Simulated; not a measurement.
## Mg_V (0) in a 36-atom cell of MgV2O6 (C2/m)

One charge state (0) of a antisite in MgV2O6 (C2/m), run in a cell of 36 host atoms with 1 V taken out and 1 Mg put in.

Main program and level: unnamed code; plane-wave PAW DFT, PBEsol; relaxation and single points of a defect supercell.

## Step 1: The starting structure

The cell holds 36 atoms: 5 Mg, 7 V and 24 O. Cell: a = 7.803 Å, b = 11.231 Å, c = 10.462 Å, α = 42.0°, β = 88.6°, γ = 63.7°. It derives from MgV2O6 (space group C2/m). Nearest the centre at fractional (0.533, 0.277, 0.467): Mg7 at 0.00 Å, O30 at 1.63 Å, O27 at 1.68 Å, O13 at 1.85 Å, O16 at 1.85 Å, O19 at 2.05 Å, V12 at 3.16 Å, V9 at 3.16 Å.

Known beforehand: the electronic dielectric constant, principal values (3.46, 4.01, 4.84), and the static one, principal values (6.32, 12.78, 16.29), computed on the host (DFPT, PBEsol).

The cell's shortest repeat is 6.9 Å.

The run is spin-polarised, with the moment locked to 1 μB.

## Step 2: Geometry, PBEsol

Random displacements of about 0.08 Å break the site symmetry at the start, so that the relaxation can reach a distorted minimum if there is one. Forces are taken at the zone centre alone. The electron count is odd, so at least one spin is unpaired; this run locks the moment at 1 μB.

q0_M1.relax/input.yaml

```yaml
crystal:
  lattice:
    - [-1.49906785, 3.46758328, 6.82717396]
    - [8.34824159, 0.0, 7.51236247]
    - [9.84730944, 3.46758328, 0.68518851]
  atoms:
    - { symbol: Mg, position: [0.25, 0.25, 0.25] }
    - { symbol: Mg, position: [0.25, 0.25, 0.75] }
    - { symbol: Mg, position: [0.75, 0.75, 0.25] }
    - { symbol: Mg, position: [0.75, 0.75, 0.75] }
    - { symbol: V, position: [0.0326482, 0.77748397, 0.4673518] }
    - { symbol: V, position: [0.0326482, 0.77748397, 0.9673518] }
    - { symbol: Mg, position: [0.5326482, 0.27748397, 0.4673518] }
    - { symbol: V, position: [0.5326482, 0.27748397, 0.9673518] }
    - { symbol: V, position: [0.4673518, 0.72251603, 0.0326482] }
    - { symbol: V, position: [0.4673518, 0.72251603, 0.5326482] }
    - { symbol: V, position: [0.9673518, 0.22251603, 0.0326482] }
    - { symbol: V, position: [0.9673518, 0.22251603, 0.5326482] }
    - { symbol: O, position: [0.33541271, 0.5582023, 0.16458729] }
    - { symbol: O, position: [0.33541271, 0.5582023, 0.66458729] }
    - { symbol: O, position: [0.83541271, 0.0582023, 0.16458729] }
    - { symbol: O, position: [0.83541271, 0.0582023, 0.66458729] }
    - { symbol: O, position: [0.16458729, 0.9417977, 0.33541271] }
    - { symbol: O, position: [0.16458729, 0.9417977, 0.83541271] }
    - { symbol: O, position: [0.66458729, 0.4417977, 0.33541271] }
    - { symbol: O, position: [0.66458729, 0.4417977, 0.83541271] }
    - { symbol: O, position: [0.08358387, 0.19510593, 0.41641613] }
    - { symbol: O, position: [0.08358387, 0.19510593, 0.91641613] }
    - { symbol: O, position: [0.58358387, 0.69510593, 0.41641613] }
    - { symbol: O, position: [0.58358387, 0.69510593, 0.91641613] }
    - { symbol: O, position: [0.00526305, 0.62033232, 0.49473695] }
    - { symbol: O, position: [0.00526305, 0.62033232, 0.99473695] }
    - { symbol: O, position: [0.50526305, 0.12033232, 0.49473695] }
    - { symbol: O, position: [0.50526305, 0.12033232, 0.99473695] }
    - { symbol: O, position: [0.41641613, 0.30489407, 0.08358387] }
    - { symbol: O, position: [0.41641613, 0.30489407, 0.58358387] }
    - { symbol: O, position: [0.91641613, 0.80489407, 0.08358387] }
    - { symbol: O, position: [0.91641613, 0.80489407, 0.58358387] }
    - { symbol: O, position: [0.49473695, 0.87966768, 0.00526305] }
    - { symbol: O, position: [0.49473695, 0.87966768, 0.50526305] }
    - { symbol: O, position: [0.99473695, 0.37966768, 0.00526305] }
    - { symbol: O, position: [0.99473695, 0.37966768, 0.50526305] }
  host:
    repeats: [1, 1, 1]
    atoms:
      - { symbol: Mg, position: [0.25, 0.25, 0.25] }
      - { symbol: Mg, position: [0.25, 0.25, 0.75] }
      # ... 34 more atoms of the perfect host
basis:
  ecutwfc: 420
  xc_grid: 2
hamiltonian:
  xc: pbesol
kpoints:
  mp_grid: { grid: [1, 1, 1] }
magnetization:
  spin_polarized: true
  initial_magnetization: 1
  spin_locking: { lock_magnetization: hard }
scf:
  occupations: { method: fixed }
  max_iter: 80
output:
  forces: true
  charged_corrections:
    epsilon: [[3.48, 0.0, 0.09], [0.0, 4.84, 0.0], [0.09, 0.0, 3.99]]
    static_epsilon: [[8.33, 0.0, 2.99], [0.0, 16.29, 0.0], [2.99, 0.0, 10.77]]
    defect_position: [0.522366, 0.301021, 0.477634]
relax:
  f_tol: 0.03
  max_steps: 80
  random_displacement: { amplitude: 0.08, seed: 3115 }
checkpoint:
  write: "../q0_M1.relax.run"
  compress: false
  write_wavefunctions: true
  write_every: 100000
```

The run is started by

```console
dft run input.yaml --threads 2 --pin off --max-ram 3768MiB --backend cpu --events-out ev --progress --plain --runs-dir out
```

Numbers of over 12 decimals in the logs are rounded to 6 here.

Log:

```text
[... repeated set-up lines and file paths are left out, and long positions are rounded to six places ...]
Engine: dft, aarch64-unknown-linux-gnu
Pseudopotentials: kind: paw
Pseudopotential: Mg, paw, valence charge 10, recommended cutoff 420 eV (normal), Mg.paw
Pseudopotential: V, paw, valence charge 13, recommended cutoff 420 eV (normal), V.paw
Pseudopotential: O, paw, valence charge 6, recommended cutoff 420 eV (normal), O.paw
Functional definition: PBEsol
  exchange = pbesol_x
  correlation = pbesol_c
Crystal: 36 atoms, lattice volume = 473.370 Å³
Basis set: ecut = 420 eV, 9227 PW (Γ), exchange–correlation on 108×160×144 points (8 copies of the dense FFT grid, shifted against one another)
Bands: 179, of which v1, the nominal top of the filled ones, is band 143 counted from 1 (142 counted from 0)
Symmetry: 1 space group operations
k-points: 1
Non-local potential: Mg, projectors of the file, l = 0: 3, l = 1: 2, l = 2: 1
Non-local potential: V, projectors of the file, l = 0: 3, l = 1: 2, l = 2: 3, l = 3: 1
Non-local potential: O, projectors of the file, l = 0: 2, l = 1: 2, l = 2: 1
PAW form: soft (Blöchl's): semilocal exchange-correlation on the pseudo side does not see the compensation charge
PAW frozen core: Mg, regenerated for the run's functional, and the local potential with it (the file was generated under x = pbe(κ = 0.804, μ = 0.219515), c = pbe(β = 0.066725))
PAW frozen core: V, regenerated for the run's functional, and the local potential with it (the file was generated under x = pbe(κ = 0.804, μ = 0.219515), c = pbe(β = 0.066725))
PAW frozen core: O, regenerated for the run's functional, and the local potential with it (the file was generated under x = pbe(κ = 0.804, μ = 0.219515), c = pbe(β = 0.066725))
PAW one-centre angular grid: Mg, 110 points (default); XC on 64 Gauss nodes
PAW one-centre angular grid: V, 590 points (default); XC on 64 Gauss nodes
PAW one-centre angular grid: O, 110 points (default); XC on 64 Gauss nodes
Initial density: superposition of atomic densities (chi_scale 0.1, normalization cell, long waves kept (reshape's long-wave potential 0.07 eV rms))
Starting moments: Σ|m| = 1 μB on 36 of 36 sites
Initial wavefunctions: pseudopotential atomic-orbital guess
Functional: x = pbesol(κ = 0.804, μ = 0.123457), c = pbesol(β = 0.046)
SCF iter   1: F=—  HF=-43242.827928 eV  |F-HF|=—  |Δ(HF+E_count)|=         —  Δρ=4.82e-2 (↑4.25e-2 ↓4.82e-2)  dr2=4.73e1  dr2_m=6.06e-1  M=1.000 μB ∫|m|=1.065 μB  β_m=0.30  ethr=3.10e-3  ⟨swp⟩=4.0  Hψ=1136  notcnv=0  defer=58
preconditioner: auto → Resta (q_TF=auto, 2.507 Å⁻¹)  ε∞=7.1  [insulator: Δε(μ)=0.195 eV  Ē_g=9.489 eV  n_scr=122 (ndim 8)  ℏωp=23.5 eV  f_vac=0.082  ε∞_Penn≈7.1]
spin=Collinear: Resta preconditioning applied to the charge; magnetization (m = ρ↑ − ρ↓) channel mixes plain (no charge-response kernel on spin).
SCF iter   2: F=—  HF=-43238.171006 eV  |F-HF|=—  |Δ(HF+E_count)|=    4.66e0  Δρ=2.85e-2 (↑2.85e-2 ↓2.84e-2)  dr2=1.50e1  dr2_m=1.47e-1  M=1.000 μB ∫|m|=1.091 μB  β_m=0.31  ethr=3.10e-3  ⟨swp⟩=2.0  Hψ=512  notcnv=0  defer=59
SCF iter   3: F=—  HF=-43236.590562 eV  |F-HF|=—  |Δ(HF+E_count)|=    1.58e0  Δρ=2.41e-2 (↑1.89e-2 ↓2.41e-2)  dr2=8.61e0  dr2_m=3.25e-1  M=1.000 μB ∫|m|=1.204 μB  β_m=0.22  ethr=3.10e-3  ⟨swp⟩=2.0  Hψ=426  notcnv=0  defer=58
SCF iter   4: F=—  HF=-43235.943982 eV  |F-HF|=—  |Δ(HF+E_count)|=   6.47e-1  Δρ=2.33e-2 (↑2.05e-2 ↓2.33e-2)  dr2=1.23e1  dr2_m=6.99e-2  M=1.000 μB ∫|m|=1.204 μB  β_m=0.27  ethr=3.02e-3  ⟨swp⟩=2.0  Hψ=437  notcnv=0  defer=68
SCF iter   5: F=—  HF=-43235.056888 eV  |F-HF|=—  |Δ(HF+E_count)|=   8.87e-1  Δρ=1.33e-2 (↑1.33e-2 ↓8.23e-3)  dr2=1.65e0  dr2_m=1.26e-1  M=1.000 μB ∫|m|=1.592 μB  β_m=0.35  ethr=3.02e-3  ⟨swp⟩=2.0  Hψ=352  notcnv=0  defer=67
SCF iter   6: F=—  HF=-43235.119135 eV  |F-HF|=—  |Δ(HF+E_count)|=   6.22e-2  Δρ=1.68e-2 (↑7.40e-3 ↓1.68e-2)  dr2=2.82e0  dr2_m=3.07e-1  M=1.000 μB ∫|m|=1.919 μB  β_m=0.34  ethr=5.77e-4  ⟨swp⟩=2.0  Hψ=488  notcnv=0  defer=58
SCF iter   7: F=—  HF=-43235.090134 eV  |F-HF|=—  |Δ(HF+E_count)|=   2.90e-2  Δρ=1.05e-2 (↑8.00e-3 ↓1.05e-2)  dr2=7.03e-1  dr2_m=2.46e-1  M=1.000 μB ∫|m|=2.203 μB  β_m=0.52  ethr=5.77e-4  ⟨swp⟩=2.0  Hψ=333  notcnv=0  defer=69
SCF iter   8: F=—  HF=-43235.244144 eV  |F-HF|=—  |Δ(HF+E_count)|=   1.54e-1  Δρ=5.70e-3 (↑5.19e-3 ↓5.70e-3)  dr2=6.12e-1  dr2_m=4.32e-2  M=1.000 μB ∫|m|=2.394 μB  β_m=0.54  ethr=2.47e-4  ⟨swp⟩=2.0  Hψ=508  notcnv=0  defer=69
SCF iter   9: F=—  HF=-43235.250448 eV  |F-HF|=—  |Δ(HF+E_count)|=   6.30e-3  Δρ=4.85e-3 (↑4.85e-3 ↓3.57e-3)  dr2=4.47e-1  dr2_m=5.62e-3  M=1.000 μB ∫|m|=2.394 μB  β_m=0.46  ethr=2.15e-4  ⟨swp⟩=2.5  Hψ=420  notcnv=0  defer=67
SCF iter  10: F=—  HF=-43235.229397 eV  |F-HF|=—  |Δ(HF+E_count)|=   2.11e-2  Δρ=2.57e-3 (↑2.57e-3 ↓2.08e-3)  dr2=1.44e-1  dr2_m=3.18e-3  M=1.000 μB ∫|m|=2.409 μB  β_m=0.50  ethr=1.57e-4  ⟨swp⟩=2.0  Hψ=387  notcnv=0  defer=68
SCF iter  11: F=—  HF=-43235.230893 eV  |F-HF|=—  |Δ(HF+E_count)|=   1.50e-3  Δρ=1.55e-3 (↑1.55e-3 ↓1.31e-3)  dr2=4.50e-2  dr2_m=2.13e-3  M=1.000 μB ∫|m|=2.390 μB  β_m=0.58  ethr=5.04e-5  ⟨swp⟩=2.0  Hψ=304  notcnv=0  defer=69
SCF iter  12: F=—  HF=-43235.241285 eV  |F-HF|=—  |Δ(HF+E_count)|=   1.04e-2  Δρ=1.61e-3 (↑9.75e-4 ↓1.61e-3)  dr2=2.61e-2  dr2_m=2.92e-3  M=1.000 μB ∫|m|=2.382 μB  β_m=0.60  ethr=1.58e-5  ⟨swp⟩=2.0  Hψ=465  notcnv=0  defer=69
SCF iter  13: F=—  HF=-43235.242965 eV  |F-HF|=—  |Δ(HF+E_count)|=   1.68e-3  Δρ=9.90e-4 (↑9.90e-4 ↓8.18e-4)  dr2=1.93e-2  dr2_m=4.30e-4  M=1.000 μB ∫|m|=2.409 μB  β_m=0.52  ethr=9.17e-6  ⟨swp⟩=2.0  Hψ=465  notcnv=0  defer=69
SCF iter  14: F=—  HF=-43235.245830 eV  |F-HF|=—  |Δ(HF+E_count)|=   2.87e-3  Δρ=4.47e-4 (↑3.93e-4 ↓4.47e-4)  dr2=3.23e-3  dr2_m=2.45e-4  M=1.000 μB ∫|m|=2.415 μB  β_m=0.56  ethr=6.76e-6  ⟨swp⟩=2.0  Hψ=362  notcnv=0  defer=69
SCF iter  15: F=—  HF=-43235.247495 eV  |F-HF|=—  |Δ(HF+E_count)|=   1.66e-3  Δρ=3.96e-4 (↑3.56e-4 ↓3.96e-4)  dr2=2.68e-3  dr2_m=1.48e-4  M=1.000 μB ∫|m|=2.421 μB  β_m=0.47  ethr=1.13e-6  ⟨swp⟩=2.0  Hψ=467  notcnv=0  defer=69
SCF iter  16: F=—  HF=-43235.247916 eV  |F-HF|=—  |Δ(HF+E_count)|=   4.22e-4  Δρ=3.56e-4 (↑2.25e-4 ↓3.56e-4)  dr2=1.27e-3  dr2_m=1.74e-4  M=1.000 μB ∫|m|=2.434 μB  β_m=0.40  ethr=9.42e-7  ⟨swp⟩=2.0  Hψ=507  notcnv=0  defer=69
SCF iter  17: F=—  HF=-43235.247912 eV  |F-HF|=—  |Δ(HF+E_count)|=   4.81e-6  Δρ=1.56e-4 (↑9.56e-5 ↓1.56e-4)  dr2=1.04e-4  dr2_m=4.54e-5  M=1.000 μB ∫|m|=2.433 μB  β_m=0.53  ethr=4.46e-7  ⟨swp⟩=1.0  Hψ=300  notcnv=0  defer=69
[...]
SCF iter   6: F=—  HF=-43239.353013 eV  |F-HF|=—  |Δ(HF+E_count)|=   5.07e-7  Δρ=1.78e-5 (↑1.26e-5 ↓1.78e-5)  dr2=3.65e-6  dr2_m=2.00e-7  M=1.000 μB ∫|m|=3.196 μB  β_m=0.52  ethr=1.52e-9  ⟨swp⟩=2.0  Hψ=529  notcnv=0  defer=60
SCF iter   7: F=—  HF=-43239.353012 eV  |F-HF|=—  |Δ(HF+E_count)|=   1.46e-7  Δρ=5.26e-6 (↑3.13e-6 ↓5.26e-6)  dr2=2.17e-7  dr2_m=3.39e-8  M=1.000 μB ∫|m|=3.196 μB  β_m=0.61  ethr=1.28e-9  ⟨swp⟩=2.0  Hψ=437  notcnv=0  defer=60
SCF iter   8: F=—  HF=-43239.353012 eV  |F-HF|=—  |Δ(HF+E_count)|=   7.42e-8  Δρ=3.21e-6 (↑2.40e-6 ↓3.21e-6)  dr2=1.17e-7  dr2_m=9.85e-9  M=1.000 μB ∫|m|=3.196 μB  β_m=0.65  ethr=3.51e-11  ⟨swp⟩=3.5  Hψ=937  notcnv=0
SCF iter   9: F=-43239.353012 eV  HF=-43239.353013 eV  |F-HF|=5.71e-8  |Δ(HF+E_count)|=   2.68e-8  Δρ=2.29e-6 (↑1.91e-6 ↓2.29e-6)  dr2=7.86e-8  dr2_m=3.06e-9  M=1.000 μB ∫|m|=3.196 μB  ethr=3.51e-11  ⟨swp⟩=3.0  Hψ=878  notcnv=0
SCF 14 converged in 9 iterations: F = -43239.353012 eV  dr2 = 7.86e-8
relax step  14: F+E_penalty+E_count = -43239.35301246 eV  Δ(F+E_penalty+E_count) = -1.863e-4 eV  max|allowed force component| = 1.136e-2 eV/Å  Δτ_max = 0.0051 Å  (9 SCF iters, accepted)
NSCF: frozen V_eff on 1 k-points
the band table was solved once a step of the walk had ended and its energy, with any forces and stress, was formed, with the checks that follow a solve (1560 applications of the Hamiltonian). They found nothing against the state; [...]
SCF converged after 9 iterations
Stability checked in part: among states of this total moment the steps that led to this state did not find it unstable. No probe was made; neither looks for a lower state of another moment (fixed_total_moment; see scf.lower_state_search)
Magnetization: 1.0000 μB (143.0000 up, 142.0000 down)
Absolute magnetization: 3.2038 μB (∫|ρ↑−ρ↓|, with the PAW one-centre terms)
Spin contamination: 1.0078 ħ² per cell (⟨S²⟩ above its minimum at these occupations)
Per-site moments (μB) at R_I (Å): [(-0.00154912, 0.828382), (-0.0024274, 0.815932), (-0.00115415, 0.822377), [... 33 left out ...]
Free energy (F): -43239.353012 eV
Harris-Foulkes:  -43239.353013 eV  (|F-HF|=5.71e-8)
Internal energy: -43239.353012 eV  (E = F + TS)
E sigma→0 (E₀):  -43239.353012 eV
Fermi energy:    3.934624 (↑ 3.633021, ↓ 3.934624) eV
--- Per-component energies (eV) ---
  E_band       = -4392.799971
  E_kinetic    = 6920.622713
  E_local      = -31233.103934  (includes V_loc(G=0)·N_el)
  E_nonlocal   = 1294.194215
  E_hartree    = 12265.631570
  E_xc         = -2790.010629
  E_vxc        = -3571.759905  (∫ρ·V_xc dr)
  E_paw        = -12643.046782  (= ΣΔE_a)
  E_vpaw       = -2334.070538  (= ΣTr[D̂ρ^β])
  E_aug_tail   = 0.059929  (compensation charges beyond the density's cutoff)
  E_ewald      = -17055.889070
  E_core_change = 2.188975  (= ΣΔE_core)
  E_smearing   = -0.000000  (= −TS)
  E_closure    = 0.000000  (closes the sum)
  Σ components = -43239.353012   (vs F -43239.353012, Δ=0.00e0)
--- Forces (eV/Å), atoms counted from 1 ---
  atom   1  Mg     0.00364109    -0.00015050     0.00097169
  atom   2  Mg    -0.00093232     0.00092576    -0.00292624
  atom   3  Mg    -0.00245951    -0.00175855    -0.00074642
  atom   4  Mg     0.00242887     0.00157291    -0.00019301
  atom   5  V      0.00158640     0.00205959    -0.00284188
  atom   6  V      0.00334163     0.00137715    -0.00636648
  atom   7  Mg     0.00104759    -0.00015751    -0.01136255
  atom   8  V      0.00036361    -0.00025639    -0.00367723
  atom   9  V     -0.00156360    -0.00443028     0.00291246
  atom  10  V     -0.00277776    -0.00041431     0.00033299
  atom  11  V     -0.00169720    -0.00030794     0.00274334
  atom  12  V      0.00190118     0.00074289     0.00665499
  atom  13  O      0.00091813     0.00238630    -0.00226794
  atom  14  O     -0.00186371    -0.00096542    -0.00197679
  atom  15  O      0.00100979     0.00040647    -0.00368737
  atom  16  O     -0.00062836    -0.00327359    -0.00154932
  atom  17  O     -0.00085804     0.00374393     0.00279859
  atom  18  O     -0.00087057     0.00061282     0.00171520
  atom  19  O      0.00087920     0.00219555     0.00391115
  atom  20  O     -0.00029963    -0.00095069     0.00385626
  atom  21  O      0.00243526    -0.00006209    -0.00256218
  atom  22  O     -0.00035094    -0.00085586    -0.00061992
  atom  23  O      0.00089074     0.00041572    -0.00021077
  atom  24  O      0.00277159    -0.00057659    -0.00174373
  atom  25  O     -0.00121180     0.00085956     0.00169017
  atom  26  O      0.00131568    -0.00128358     0.00261278
  atom  27  O     -0.00251560     0.00022469     0.00797019
  atom  28  O      0.00063829     0.00082121     0.00158817
  atom  29  O      0.00100102    -0.00026708     0.00016401
  atom  30  O     -0.00299402    -0.00067019     0.00214030
  atom  31  O     -0.00364454    -0.00005165     0.00008045
  atom  32  O     -0.00056900     0.00008248     0.00026867
  atom  33  O      0.00069410     0.00109350    -0.00001693
  atom  34  O     -0.00117239    -0.00049796     0.00108980
  atom  35  O     -0.00038755    -0.00027170    -0.00004449
  atom  36  O     -0.00003539    -0.00232074    -0.00076033
  max |Σ_I F_I| component: 5.24e-5 eV/Å
--- Band table (eV) ---
  k-point 0 ↑: bands = ["-68.4484", "-68.2147", "-68.2138", "-68.1855", [... 171 left out ...] "9.8115", "9.8443", "9.8991", "10.0875"]
  k-point 0 ↓: bands = ["-68.4494", "-68.2164", "-68.2155", "-68.1883", [... 171 left out ...] "9.8139", "9.8438", "9.8917", "10.0960"]
--- Relaxed structure (14 steps of the walk, 11 accepted, 0 SCFs on fresh bases) ---
  F+E_penalty+E_count = -43239.35301246 eV   max|allowed force component| = 1.136e-2 eV/Å
  atoms:
    - { symbol: Mg, position: [0.252343, 0.241425, 0.255966] }
    - { symbol: Mg, position: [0.247090, 0.253106, 0.753047] }
    - { symbol: Mg, position: [0.747773, 0.753510, 0.252483] }
    - { symbol: Mg, position: [0.744055, 0.749784, 0.747647] }
    - { symbol: V, position: [0.028269, 0.778432, 0.471740] }
    - { symbol: V, position: [0.026986, 0.767573, 0.973288] }
    - { symbol: Mg, position: [0.546373, 0.287983, 0.453778] }
    - { symbol: V, position: [0.528283, 0.278438, 0.971646] }
    - { symbol: V, position: [0.471252, 0.728235, 0.027873] }
    - { symbol: V, position: [0.469178, 0.711875, 0.530772] }
    - { symbol: V, position: [0.965462, 0.217774, 0.034561] }
    - { symbol: V, position: [0.972385, 0.226963, 0.529124] }
    - { symbol: O, position: [0.319748, 0.593542, 0.126363] }
    - { symbol: O, position: [0.325544, 0.555592, 0.674401] }
    - { symbol: O, position: [0.825555, 0.060782, 0.174454] }
    - { symbol: O, position: [0.873706, 0.039467, 0.680551] }
    - { symbol: O, position: [0.169731, 0.933629, 0.331705] }
    - { symbol: O, position: [0.168824, 0.979294, 0.831510] }
    - { symbol: O, position: [0.680894, 0.453934, 0.319367] }
    - { symbol: O, position: [0.668359, 0.434964, 0.830170] }
    - { symbol: O, position: [0.101110, 0.173795, 0.434334] }
    - { symbol: O, position: [0.082782, 0.192312, 0.917539] }
    - { symbol: O, position: [0.582682, 0.677593, 0.417073] }
    - { symbol: O, position: [0.565996, 0.708975, 0.899151] }
    - { symbol: O, position: [-0.008084, 0.627343, 0.495273] }
    - { symbol: O, position: [-0.004984, 0.610375, 1.005269] }
    - { symbol: O, position: [0.507458, 0.104215, 0.492511] }
    - { symbol: O, position: [0.504888, 0.114534, 1.007896] }
    - { symbol: O, position: [0.411556, 0.311881, 0.084252] }
    - { symbol: O, position: [0.409390, 0.327459, 0.590616] }
    - { symbol: O, position: [0.911149, 0.799102, 0.089368] }
    - { symbol: O, position: [0.915757, 0.807857, 0.588439] }
    - { symbol: O, position: [0.498339, 0.894876, -0.013396] }
    - { symbol: O, position: [0.501085, 0.868206, 0.499112] }
    - { symbol: O, position: [0.989499, 0.374134, 0.010394] }
    - { symbol: O, position: [1.013618, 0.379425, 0.502100] }
```

It took 3.5 min on 2 threads of Arm Neoverse V1, shared host; peak memory 0.93 GiB.

Relaxation path:

| step | energy less that of the first step (eV) | largest force component (eV/Å) |
| --- | --- | --- |
| 1 | 0.0000 | 6.5989 |
| 2 | -2.5097 | 3.7000 |
| 3 | -3.7031 | 1.4374 |
| 4 | -3.8790 | 0.8055 |
| 5 | -3.8595 | 0.5772 |
| 6 | -3.9828 | 0.4903 |
| 7 | -4.0336 | 0.5368 |
| 8 | -4.0754 | 0.2888 |
| 9 | -3.8317 | 1.6046 |
| 10 | -4.0951 | 0.1218 |
| 11 | -4.0904 | 0.1115 |
| 12 | -4.1003 | 0.0985 |
| 13 | -4.1018 | 0.0337 |
| 14 | -4.1020 | 0.0114 |

Relaxation steps 5, 9, 11 were tried and not accepted.

The atoms that moved most (Å, from the sites as typed, ahead of the random displacement, the mean shift of all atoms taken out):

| atom | dx | dy | dz | length |
| --- | --- | --- | --- | --- |
| O18 | 0.267 | 0.001 | 0.302 | 0.403 |
| O30 | 0.267 | 0.000 | 0.120 | 0.293 |
| O13 | -0.059 | -0.187 | 0.126 | 0.233 |
| O16 | -0.058 | 0.188 | 0.125 | 0.233 |
| O19 | -0.082 | 0.000 | 0.185 | 0.203 |
| O23 | -0.139 | -0.001 | -0.144 | 0.200 |
| O27 | -0.161 | -0.001 | -0.114 | 0.197 |
| O34 | -0.167 | 0.000 | -0.053 | 0.175 |

The relaxed structure:

```xyz
36
Lattice="-1.4991 3.4676 6.8272 8.3482 0.0000 7.5124 9.8473 3.4676 0.6852" Properties=species:S:1:pos:R:3 pbc="T T T"
Mg    4.1578    1.7626    3.7118
Mg    9.1581    3.4681    4.1043
Mg    7.6558    3.4685   10.9388
Mg   12.5063    5.1726   11.2247
V    11.1015    1.7338    6.3641
V    15.9517    3.4685    6.6174
Mg    6.0536    3.4681    6.2045
V    11.1006    5.2011    6.3642
V     5.6475    1.7308    8.7072
V    10.4663    3.4674    8.9147
V     0.7111    3.4677    8.2511
V     5.6475    5.2066    8.7062
O     5.7200    1.5469    6.7285
O    10.7912    3.4674    6.8584
O     0.9878    3.4676    6.2124
O     5.7213    5.3895    6.7277
O    10.8061    1.7388    8.3998
O    16.1104    3.4687    9.0791
O     5.9137    3.4685    8.2775
O    10.8042    5.1963    8.3994
O     5.5763    1.8567    2.2935
O    10.5167    3.4687    2.6386
O     8.8903    3.4667    9.3542
O    13.9244    5.0805    9.8063
O    10.1264    1.6894    4.9970
O    15.0022    3.4686    5.2401
O     4.9592    3.4675    4.5849
O    10.1244    5.2457    4.9980
O     2.8164    1.7193    5.2105
O     7.9360    3.4676    5.6597
O     6.1853    3.4694   12.2849
O    11.1659    5.2159   12.7241
O     6.5917    1.6816   10.1157
O    11.4117    3.4683   10.2853
O     1.7424    3.4672    9.5732
O     6.5924    5.2559   10.1146
```

The largest force component ends at 0.0114 eV/Å, within the tolerance of 0.03 eV/Å. The energy fell by 4.10 eV, counted from the randomly displaced start.

Neighbours of Mg7 at the end:

| atom | distance (Å) |
| --- | --- |
| O27 | 1.955 |
| O30 | 1.960 |
| O16 | 2.019 |
| O13 | 2.019 |
| O19 | 2.078 |
| V12 | 3.073 |
| V9 | 3.074 |
| V6 | 3.478 |

(Continued in part 2 of 2.)

[Logs are printed without paths, hosts, clocks, repeated set-up lines and the standing remarks that a program may print on its own settings, such as how far it seeks lower states.]

[Hosts, paths, dates, database ids (printed as entryN), source tags and the programs' standing remarks are cut or masked in the printed files.]

[A defect's name tells the site on which it was built; relaxed atoms can leave that site.]

[For some hosts the program warned that the k-mesh of the response run may be too coarse for force constants and the static dielectric constant; such warnings are not shown here.]
